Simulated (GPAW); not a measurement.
An input for GPAW 26.7.0 (BaO (Fm-3m)):

```python
import json
import numpy as np
from gpaw.mpi import world
from gpaw.response.g0w0 import G0W0

gw = G0W0('full.gpw',
    filename='gw',
    kpts=[0, 12],
    bands=(6, 10),
    ecut=175,
    nbands=218,
    integrate_gamma='WS',
    ppa=True)
gw.calculate()
res = {mode: {k: v for k, v in r.items() if k != 'sigma_eskwn'}
       for mode, r in gw.all_results.items()}

if world.rank == 0:
    with open('result.json', 'w') as f:
        json.dump(res, f, default=lambda x: x.tolist())
```

The database entry behind the starting cell differs from later determinations by our own check (about 0.7 % short), so it need not match the best structure at ambient conditions.

```sh
mpirun -n 4 gpaw python run.py
```

The stored states that it reads are on a 6×6×6 mesh. The structure is cubic, space group Fm-3m (No. 225). The conventional cell has a = 5.500 Å, b = 5.500 Å, c = 5.500 Å, α = 90.00°, β = 90.00°, γ = 90.00°. Nearest to Ba lie 6 O at 2.75 Å. Nearest to O lie 6 Ba at 2.75 Å. Farther neighbours and most contacts between anions are not listed.

Q: Estimate wall time and host memory on 4 MPI ranks of Arm Neoverse V1, shared host.

It took 5.1 min; on shared hardware allow 2.5 min to 10 min. Peak host memory was 1.6 GiB.

The screening grows as filled bands × empty bands × pairs of k points, times the square of the screening basis for the matrix.

[Paths, hosts, dates, memory and timing lines, banners, echoed tables and standing remarks are left out of the program output.]

[Logs are printed without paths, hosts, clocks, repeated set-up lines and the standing remarks that a program may print on its own settings, such as how far it seeks lower states.]

[Runs of the session that timed out or met a known fault of the program may be left out.]

[Hosts, paths, dates, database ids (printed as entryN), source tags and the programs' standing remarks are cut or masked in the printed files.]
